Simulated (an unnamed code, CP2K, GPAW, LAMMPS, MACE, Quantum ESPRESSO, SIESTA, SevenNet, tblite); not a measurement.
# Amorphous Cd8Zn24Te9S23 (64 atoms): other programs against plane waves

Aim: forces, pressure of amorphous Cd8Zn24Te9S23 (64 atoms) at one geometry, from other programs and methods, against plane-wave PBE.

Results are calculated, not measured.

## (1) The cell

The cell holds 64 atoms (8 Cd, 24 Zn, 9 Te and 23 S), with edges of 11.62, 11.62 and 11.62 Å. Recipe: 64 atoms (8 Cd, 24 Zn, 9 Te, 23 S) placed at random at 4.61 g/cm³, melted at 2500 K for 10 ps at fixed volume with the Stillinger-Weber II-VI potential (Zhou et al., Phys. Rev. B 88, 085309 (2013)). Quenched from 2500 K to 300 K at 100 K/ps and fixed volume, held 5 ps. The density is 4.61 g/cm³.

## (2) The reference input

Quantum ESPRESSO 7.5: Kohn-Sham DFT, PBE, SSSP efficiency 1.3.0 pseudopotentials, plane waves. Its input, pw.in:

```
&control
  calculation = 'scf'
  pseudo_dir = './pseudo'
  outdir = './tmp'
  disk_io = 'none'
  tprnfor = .true.
  tstress = .true.
/
&system
  ibrav = 0
  nat = 64
  ntyp = 4
  ecutwfc = 45
  ecutrho = 360
  nosym = .true.
  occupations = 'smearing'
  smearing = 'fd'
  degauss = 0.003675
/
&electrons
  conv_thr = 3.2e-07
  electron_maxstep = 100
  mixing_beta = 0.2
  mixing_mode = 'local-TF'
  diagonalization = 'david'
/
ATOMIC_SPECIES
Cd 112.414 Cd.upf
Zn 65.380 Zn.upf
Te 127.600 Te.upf
S 32.060 S.upf
CELL_PARAMETERS angstrom
11.62280 0.00000 0.00000
0.00000 11.62280 0.00000
0.00000 0.00000 11.62280
ATOMIC_POSITIONS crystal
Cd 0.12770 0.66958 0.97143
Cd 0.86102 0.82715 0.90270
Cd 0.96007 0.11989 0.70473
Cd 0.26177 0.30535 0.80199
[... 58 atom lines left out ...]
S 0.96846 0.14541 0.92631
S 0.62570 0.15804 0.89716
K_POINTS gamma
```

```console
$ OMP_NUM_THREADS=1 mpirun -np 4 pw.x -in pw.in > output.txt
```

Wall time 5.2 min (4 MPI ranks of Arm Neoverse V2, shared host); peak memory 3.6 GiB.

It converged with an r.m.s. force component of 0.45 eV/Å and a pressure of -1.2 GPa.

## (3) The other programs

- CP2K 2026.2: Gaussian basis with GTH pseudopotentials and a plane-wave density; labels give functional, basis (MOLOPT sets; SR short-range, UZH the newer set with its own potentials), grid cutoff/relative cutoff and solver (OT: orbital transformation; TRS4, TC2, SIGN: linear-scaling purification with its sparsity filter), or its built-in tight binding.
- GPAW 26.7.0: PAW with atomic orbitals (LCAO), plane waves or a real-space grid of spacing h.
- MACE: machine-learned potential, published weights.
- Quantum ESPRESSO 7.5: plane waves; labels (QE) give functional, pseudopotential set and cutoffs of waves/density.
- SIESTA 5.4.2: numerical atomic orbitals, whose automatically made sets are far from complete, with PseudoDojo norm-conserving potentials that we converted to its format (checked against plane waves on the same files for H, C, O, Si, Ge and Ca alone); labels give functional, basis size, energy shift and mesh cutoff.
- SevenNet: machine-learned potential, published weights.
- tblite 0.8.0: extended tight binding, driven from Python.

All use the same cell and atoms, and the electronic-structure runs the same k-mesh.

## (4) All runs compared

Differences are against the reference: forces as r.m.s. over components, share as that over the reference's r.m.s. force, slope as the fitted ratio of a run's forces to the reference's.

```
                                                         run  Δ force, r.m.s. (meV/Å)  share (%)  slope  Δ pressure (GPa)  cores  CPU time  memory (GiB)
                                                   reference                        -          -      -                 -      4    21 min           3.6
                              CP2K GFN1-xTB, diagonalisation                      438       96.6  1.148             -8.64      -         -             -
     CP2K PBE, DZVP-UZH, 280/50 Ry, diagonalisation (coarse)                     1483        327  1.200              1.85      -         -             -
              CP2K PBE, DZVP-UZH, 800/50 Ry, diagonalisation                     32.5       7.17  1.016             0.763      -         -             -
CP2K PBE, SZV-MOLOPT-SR, 800/50 Ry, diagonalisation (coarse)                      291       64.1  1.356             0.416      -         -             -
                                 GPAW PBE, LCAO dzp, h 0.2 Å                     45.7       10.1  1.021                 -      -         -             -
           GPAW PBE, LCAO dzp, h 0.2 Å, other mixer settings                     44.8       9.87  1.020                 -      -         -             -
                       GPAW PBE, LCAO dzp, h 0.25 Å (coarse)                     45.8       10.1  1.029                 -      -         -             -
                   GPAW PBE, LCAO szp(dzp), h 0.2 Å (coarse)                     69.7       15.4  1.032                 -      -         -             -
                                     GPAW PBE, grid h 0.18 Å                     21.6       4.76  0.996                 -      -         -             -
                                 MACE MP-0b2 small potential                      202       44.5  0.681             0.433      -         -             -
             QE PBE+D3(BJ), sssp-1.3.0-efficiency, 45/360 Ry                     8.74       1.93  1.001             -2.14      4    21 min           3.6
         SIESTA PBE, DZ, shift 0.01 Ry, mesh 500 Ry (coarse)                      296       65.1  1.174             0.440      -         -             -
                 SIESTA PBE, DZP, shift 0.01 Ry, mesh 500 Ry                      112       24.7  1.048             -2.02      -         -             -
         SIESTA PBE, SZ, shift 0.01 Ry, mesh 500 Ry (coarse)                      878        194  2.030              1.65      -         -             -
        SIESTA PBE, SZP, shift 0.01 Ry, mesh 500 Ry (coarse)                      292       64.4  1.288             -5.45      -         -             -
              SIESTA PBEsol, DZP, shift 0.01 Ry, mesh 500 Ry                      111       24.5  1.017             -4.99      -         -             -
                                        SevenNet 0 potential                      189       41.7  0.720             0.127      -         -             -
                                     SevenNet l3i5 potential                      140       30.9  0.826            0.0299      -         -             -
                                             tblite GFN1-xTB                      326       71.8  0.876              3.08      -         -             -
```

Rows marked coarse were listed beforehand as settings not expected to be converged; some can still land near the reference.

CPU time is summed over cores on shared hosts, so it is rough.

## (5) Findings

Forces lie from 1.9 % (QE PBE+D3(BJ), sssp-1.3.0-efficiency, 45/360 Ry) to 327 % (CP2K PBE, DZVP-UZH, 280/50 Ry, diagonalisation, coarse) of the reference's r.m.s. force of 0.45 eV/Å away from it. Other PBE runs on plane waves or a grid: GPAW PBE, grid h 0.18 Å 4.8 % of the r.m.s. force; the reference has errors of its own, so differences under a few per cent don't tell which side is nearer the exact PBE result. The PBE runs in local orbitals, coarse settings apart, differ by 7.2 % (CP2K PBE, DZVP-UZH, 800/50 Ry, diagonalisation) to 25 % (SIESTA PBE, DZP, shift 0.01 Ry, mesh 500 Ry); basis, grid and potentials can all enter. Tight binding differs by 72 % (tblite GFN1-xTB) to 97 % (CP2K GFN1-xTB, diagonalisation); it is another model, with fitted parameters of its own, and the xTB methods hold dispersion.

Machine-learned potentials differ by 31 % (SevenNet l3i5 potential) to 45 % (MACE MP-0b2 small potential); they were trained on other programs' data. Among those trained on PBE data the slope goes as low as 0.68. In the reference's own program, potentials and cutoffs, a change of model alone moves forces by 1.9 % (QE PBE+D3(BJ), sssp-1.3.0-efficiency, 45/360 Ry). Other rows with another functional or a dispersion term differ by 24 % (SIESTA PBEsol, DZP, shift 0.01 Ry, mesh 500 Ry), which mixes the change of model with differences of basis and potentials. Runs with settings chosen to be coarse differ by 10 % (GPAW PBE, LCAO dzp, h 0.25 Å) to 327 % (CP2K PBE, DZVP-UZH, 280/50 Ry, diagonalisation), their programs' other errors included. From CP2K PBE, DZVP-UZH, 280/50 Ry, diagonalisation to the finer CP2K PBE, DZVP-UZH, 800/50 Ry, diagonalisation the share falls from 327 to 7.2 %. From GPAW PBE, LCAO dzp, h 0.25 Å to the finer GPAW PBE, LCAO dzp, h 0.2 Å, other mixer settings the share goes from 10.1 to 9.87 %, so the grid isn't what parts these runs from the reference. Pressures at PBE, coarse settings apart, lie -2.02 to +0.76 GPa from the reference's.

Caveats: Periodic xTB results under one method name differ between programs and library versions. The potentials hold different valence shells: 768 electrons in the reference, 576 in CP2K with SZV-MOLOPT-SR, 576 in GPAW and 922 in SIESTA; this bears on differences. The reference's pressure holds the uncorrected Pulay stress of its 45 Ry basis, so small pressure differences may be the reference's own error. Machine-learned potentials mimic data converged in k, so the reference's own k-point error enters their differences. The quench rate of 100 K/ps is many orders above laboratory rates, so the cell is likely richer in defects and strain than a real sample. The network of bonds at the start is that of the classical potential that made the cell, and needn't be the one that DFT or experiment would give. The electronic-structure runs sample only Γ, in a cell whose shortest periodic width is 12 Å, which is coarse for a cell with partly filled levels. Spin–orbit coupling is left out, which matters for the levels of the heavy elements. Where levels are smeared, the DFT runs use Fermi–Dirac occupations at 580 K (0.05 eV), and energies are free energies. The reference's cutoffs and mesh weren't converged further here.

[Logs are printed without paths, hosts, clocks, repeated set-up lines and the standing remarks that a program may print on its own settings, such as how far it seeks lower states.]

[Hosts, paths, dates, database ids (printed as entryN), source tags and the programs' standing remarks are cut or masked in the printed files.]

[Cells were taken only where this reference lay near another plane-wave run.]
